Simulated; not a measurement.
# The vacancy V_Cd in CdSe (P6_3mc) at charge 0, part 2 of 2

Wanted: the geometry of V_Cd at charge 0 in CdSe (P6_3mc), and the states that it brings. We take a cell of 72 host atoms with 1 Cd taken out.

Plane-wave PAW DFT, r2SCAN; relaxation and single points of a defect supercell.

So far: The starting structure; Geometry, r2SCAN.

### Step 3. Single point on the relaxed structure

Level of this step: plane-wave PAW DFT, r2SCAN; single point of a neutral defect supercell on the structure relaxed with r2SCAN; PAW set soft_1.

Defect states can disperse in a cell of this size, so the energy is taken again at a 2×2×2 shifted mesh, on the relaxed structure. This run also reports how far each state near the gap is spread.

The sampling is now a 2×2×2 shifted mesh.

Contents of q0.point/input.yaml:

```yaml
crystal:
  checkpoint: "../q0.relax_smeared.run"
  host: checkpoint
basis:
  ecutwfc: 500
  xc_grid: 2
hamiltonian:
  xc: r2scan
  pseudopotentials: { kind: paw, paw: { folder: soft_1 } }
kpoints:
  mp_grid: { grid: [2, 2, 2], shift: [0.5, 0.5, 0.5] }
scf:
  occupations: { method: fermi_dirac, width: 0.01 }
  max_iter: 100
output:
  forces: true
  eigenvalues: true
  charged_corrections:
    epsilon: [8.02, 8.02, 8.09]
    static_epsilon: [11.43, 11.43, 12.09]
    defect_position: [0.444444, 0.555556, 0.500029]
  eigenstates: { localisation: true }
  populations: true
  band_densities: [{ bands: [v1, v1] }, { bands: [c1, c1] }]
  write_density: true
  write_potential: true
  volumetric_format: npy
  elf: true
checkpoint:
  read: "../q0.relax_smeared.run"
  write: "../q0.point.run"
  compress: false
  write_wavefunctions: false
  write_every: 100000
```

Run with:

```sh
> dft run input.yaml --threads 6 --pin off --max-ram 37683MiB --backend cuda --events-out ev --progress --plain --runs-dir out
```

Numbers of over 12 decimals in the logs are rounded to 6 here.

The log of the run:

```text
[...]
crystal.checkpoint: the structure is that of <dir>, a `relax` run, at its step 6: its result, under r2scan at a charge of 0 e; 71 atoms read, 0 with a starting moment; crystal.structure_sha256 for this input is
[...]
GPU FFT provider: cuFFT
GPU libraries: cuBLAS 13.8.2, cuFFT 12.4.0, cuSOLVER 12.3.4
Crystal: 71 atoms, lattice volume = 2079.577 Å³
Basis set: ecut = 500 eV, 52785 PW (Γ), exchange–correlation on 192×192×216 points (8 copies of the dense FFT grid, shifted against one another)
Bands: 766, of which v1, the nominal top of the filled ones, is band 638 counted from 1 (637 counted from 0)
Symmetry: 1 space group operations
[...]
k-points: 4 of 8 (time reversal used)
[...]
Stability of the state it starts from, as read at its close in the unpolarized treatment: not read negative (Ritz values of 1 − χ₀K, real part plus size of imaginary part, from 0.92 to 1.4, by its mixing steps under no symmetry)
[...]
GPU buffer pool allocated for 995328 grid points (all kernels)
[...]
SCF iter  17: F=-486652.627107 eV  HF=-486652.627107 eV  |F-HF|=7.81e-8  |Δ(HF+E_count)|=   1.34e-7  Δρ=1.12e-6  dr2=9.35e-8  dr2_τ=4.50e-10  ethr=7.84e-12  ⟨swp⟩=10.0  Hψ=19766  notcnv=0
SCF 1 converged in 17 iterations: F = -486652.627107 eV  dr2 = 9.35e-8
[...]
SCF converged after 17 iterations
Free energy (F): -486652.627107 eV
[...]
Internal energy: -486652.613930 eV  (E = F + TS)
E sigma→0 (E₀):  -486652.620518 eV
Entropy (-TS):   -0.013177 eV (-0.186 meV/atom)
Fermi energy:    6.341194 eV
[...]
--- Forces (eV/Å), atoms counted from 1 ---
  atom   1  Cd     0.03189265     0.00956111    -0.00075556
  atom   2  Cd     0.00570153     0.00666623     0.00552927
  [... 2 atoms left out ...]
  atom   5  Cd     0.08136019    -0.06326842     0.06209353
  [... 4 atoms left out ...]
  atom  10  Cd    -0.01604893     0.04631975     0.00599594
  [... 1 atom left out ...]
  atom  12  Se    -0.03357780     0.00560032    -0.02375307
  [... 1 atom left out ...]
  atom  14  Cd    -0.01511970     0.05654676     0.01986254
  [... 21 atoms left out ...]
  atom  36  Se    -0.01131211     0.01357587     0.01068308
  atom  37  Cd    -0.11886708     0.06769056    -0.01332237
  atom  38  Se     0.06025168    -0.05327527     0.00860879
  [... 2 atoms left out ...]
  atom  41  Cd    -0.06044347     0.01455022     0.03793683
  [... 1 atom left out ...]
  atom  43  Se    -0.01240300     0.00908274    -0.03315499
  [... 1 atom left out ...]
  atom  45  Cd    -0.07472583     0.00303580     0.01900970
  [... 26 atoms left out ...]
  max |Σ_I F_I| component: 1.88e-3 eV/Å
--- Band table (eV) ---
[...]
[... further k-points left out ...]
--- Löwdin populations: 71 sites ---
  site symbol       q [e]
     0     Cd     18.7356
     1     Cd     18.7374
  [... 2 atoms left out ...]
     4     Cd     18.7424
  [... 4 atoms left out ...]
     9     Cd     18.7426
  [... 1 atom left out ...]
    11     Se     16.9030
  [... 1 atom left out ...]
    13     Cd     18.7443
  [... 21 atoms left out ...]
    35     Se     16.9173
    36     Cd     18.7435
    37     Se     16.9229
  [... 2 atoms left out ...]
    40     Cd     18.7414
  [... 1 atom left out ...]
    42     Se     16.9026
  [... 1 atom left out ...]
    44     Cd     18.7443
  [... 26 atoms left out ...]
  spilling = 0.004900 (of n_electrons = 1276.000000)
--- Band densities, each state counted as filled ---
  window                                       electrons  max residual (eV)  cut levels
  bands: [v1, v1]                               2.000000             9.2e-9           0
  bands: [c1, c1]                               2.000000             3.2e-7           0
```

Elapsed: 34 s, on 1 × NVIDIA H100 80GB HBM3 with 6 threads of AMD EPYC 7R13 (Zen 3), shared host; peak memory 6.1 GiB; 2.3 min of CPU time.

Reading the cycles: dr2 is the Hartree energy of the density residual (eV), the measure of convergence; HF is the Harris–Foulkes estimate of the energy, which meets the free energy F at convergence.

Under r2SCAN at a 2×2×2 shifted mesh the largest force component on this structure is 0.12 eV/Å, so it isn't at rest in these settings.

From eigenstates.tsv, first k-point; energies on the run's zero. The participation number counts the atoms that a state is spread over, of 71; bands count from 0.

```tsv
spin	band	energy (eV)	occupation	participation	largest share on	share
both	633	6.009	2.00	43.5	Se38	0.05
both	634	6.046	2.00	42.3	Se43	0.06
both	635	6.088	2.00	41.8	Se36	0.06
both	636	6.130	2.00	24.9	Se12	0.14
both	637	6.290	1.99	12.4	Se38	0.25
both	638	6.334	1.36	13.2	Se36	0.22
both	639	8.759	0.00	70.1	Cd49	0.02
both	640	9.294	0.00	59.3	Cd61	0.03
both	641	9.359	0.00	58.5	Cd33	0.03
both	642	9.582	0.00	66.1	Cd49	0.02
both	643	9.739	0.00	62.3	Cd25	0.03
```

Löwdin populations of the atoms near the centre, and their excess over far atoms of the same element, which can also hold differences between inequivalent host sites (the log counts sites from 0):

```tsv
atom	distance from the centre (Å)	electrons	excess
Se38	2.44	16.923	-0.148
Se12	2.44	16.903	-0.168
Se43	2.47	16.903	-0.168
Se36	2.53	16.917	-0.153
Cd10	4.21	18.743	0.007
Cd41	4.21	18.741	0.006
Cd14	4.22	18.744	0.009
Cd45	4.23	18.744	0.009
```

Electrostatic potential energy in the ac plane at fractional y = 0.556, through the centre, with atoms of Cd and Se within 0.45 Å of it. With pseudopotentials it is smooth inside the atoms' cores, unlike the true potential.

Ten even steps from '0' (-19 eV) to '9' (13 eV), each cell a mean:
```
8620002688888720001588888740000478888
8875457888888875456888888876446788888
9998889999999999889999999999889999999
9999999999999999999999999999999999999
9999999998888999999998889999999998888
8886678888778898888988778887667888878
8734644788788864434788788863553588888
8637973688888736993588888844995388999
9853435899999854653699999874444689999
9987778999999987678999999988778899999
9853225789999999999999999863224789999
8610001589999999999999998720000489999
8620001588889999999999888730001488888
8875456888788999999998888875446888888
9998889999899999999999999998889999999
9999999999999999999999999999999999999
9999999998888999999998888999999998888
8886668888788887667888788887667888878
8744644788888843553688888863553588888
8637973689999736993589999844995388999
9853335899999864334799999874334689999
9987778999999987778899999988778899999
8752125899999853124789999864224689999
8510001689998610000489998730000378999
```
Columns run along a (13.0 Å; values clipped at the 3rd and 97th percentile), rows up along c (14.2 Å). Atoms in or near the plane, at fractional coordinates: Cd at (0.11, 0.00), Se at (0.11, 0.19), Cd at (0.12, 0.50), Se at (0.11, 0.69), Cd at (0.44, 0.00), Se at (0.45, 0.19), Se at (0.45, 0.67), Cd at (0.78, 0.00), Se at (0.78, 0.19), Cd at (0.77, 0.50), Se at (0.78, 0.69).

Valence density in the ac plane at fractional y = 0.556, through the centre, with atoms of Cd and Se within 0.45 Å of it. It is the smooth field of the valence electrons, not physical close to the nuclei.

Ten steps, logarithmic in the rise over the least value, from '0' (0 e/Å³) to '9' (36 e/Å³), each cell a mean:
```
0146763100000136774100000125775210000
0012211000100011221000110001221000110
0000000000000000000000000000000000000
0000000000000000000000000000000000000
0000000000000000000000000000000000000
0011111000000000110000000001111000000
0125752100000112432100000113664210000
0137973100000126984210000124996210000
0123432100000124763100000012442100000
0001110000000001111000000001111000000
0013442000000000000000000013442100000
0147875200000000000000000136885200000
0136774111110000000000000136775200000
0012321001110000000000110012321000110
0000000000000000000000000000000000000
0000000000000000000000000000000000000
0000000000000000000000000000000000000
0011111000000011111000000001111000000
0125752100000124763110000113664210000
0137973100000126984210000124996210000
0113432100000012432100000012342100000
0001110000000001111000000001111000000
0024432000000013442000000012443100000
0157874100000147885200000136886300000
```
Columns run along a (13.0 Å), rows up along c (14.2 Å). Atoms in or near the plane, at fractional coordinates: Cd at (0.11, 0.00), Se at (0.11, 0.19), Cd at (0.12, 0.50), Se at (0.11, 0.69), Cd at (0.44, 0.00), Se at (0.45, 0.19), Se at (0.45, 0.67), Cd at (0.78, 0.00), Se at (0.78, 0.19), Cd at (0.77, 0.50), Se at (0.78, 0.69).

ELF in the ac plane at fractional y = 0.556, through the centre, with atoms of Cd and Se within 0.45 Å of it. It is the smooth field of the valence electrons, not physical close to the nuclei.

Ten even steps from '0' (0.01) to '9' (0.85), each cell a mean:
```
3236753236764135763236775224774225776
5212321257776212221247776312222136777
3100001246664210000135665310000135665
1000000012221000000012221000000001222
0123332101111112221111110012332111111
2578887521111257776421111368888631111
4886579841112688778742112698658962111
6884148851114885137863113797226884112
5788888741014898679962002688888873001
1355554310001589999730000245555420000
0123332111110013442100000122332110000
1236974224665200000135542135984212443
3135763237888620000478875225774225776
5212322257888730001478876312332136787
3100111245666410000256664211110135665
1000000012222000000012221000000001222
0123332111111112332101111112332111111
2578887521111378887521111368888631111
4887579841113797568852112698658972111
6884148862015885137973113797226884112
4788888751003788888862002689888863001
1345554310001345555420000245555420000
1123332110000123332110000112332110000
1247974213432136984212432135995312443
```
Columns run along a (13.0 Å), rows up along c (14.2 Å). Atoms in or near the plane, at fractional coordinates: Cd at (0.11, 0.00), Se at (0.11, 0.19), Cd at (0.12, 0.50), Se at (0.11, 0.69), Cd at (0.44, 0.00), Se at (0.45, 0.19), Se at (0.45, 0.67), Cd at (0.78, 0.00), Se at (0.78, 0.19), Cd at (0.77, 0.50), Se at (0.78, 0.69).

### Step 4. What came out

```yaml
charge: 0
total_moment: none, the run has no spin polarisation
energy_gained_in_the_first_finished_relaxation_of_this_state_as_set_up: 0.72 eV, from the randomly displaced start
largest_displacement_from_the_ideal_sites: 0.22 Å
atoms_nearest_to_the_centre: Se 2.44, Se 2.44, Se 2.47, Se 2.53, Cd 4.21, Cd 4.21, Cd 4.22, Cd 4.23, Cd 4.25, Cd 4.25, Cd 4.25, Cd 4.26, Cd 4.26, Cd 4.26 Å
states_at_the_filling_edge: filled in part
```

**Reading.** At charge 0 the cell relaxes by 0.72 eV from its start (a figure that depends in part on that start) in its first finished relaxation; after the last one (r2SCAN) atoms stand up to 0.22 Å from the ideal sites. place-levels (r2SCAN) holds charge 0 at 2 μB (lowest) and 0 μB (0.01 eV over the lowest), and puts (+1/0) at 0.00 eV (with band filling) and (0/−1) at 0.11 eV above the valence top, with a gap of 1.10 eV. The energy fell by 0.716 eV from the randomly displaced start; against the sites as typed, Se38 ends farthest off, by 0.22 Å, once the mean shift is taken out. Under r2SCAN at a 2×2×2 shifted mesh, some levels at the filling edge are filled in part, under a smearing of 0.01 eV. Fixed occupations did not converge here, and a width of 0.01 eV did. Keep in mind: r2SCAN makes the gap too small and tends to spread out bound carriers; spin–orbit coupling, which can matter with heavy atoms, is left out; force components of up to 0.12 eV/Å remain in a run at the final settings.

[Logs are printed without paths, hosts, clocks, repeated set-up lines and the standing remarks that a program may print on its own settings, such as how far it seeks lower states.]

[Hosts, paths, dates, database ids (printed as entryN), source tags and the programs' standing remarks are cut or masked in the printed files.]

[A defect's name tells the site on which it was built; relaxed atoms can leave that site.]

[For some hosts the program warned that the k-mesh of the response run may be too coarse for force constants and the static dielectric constant; such warnings are not shown here.]
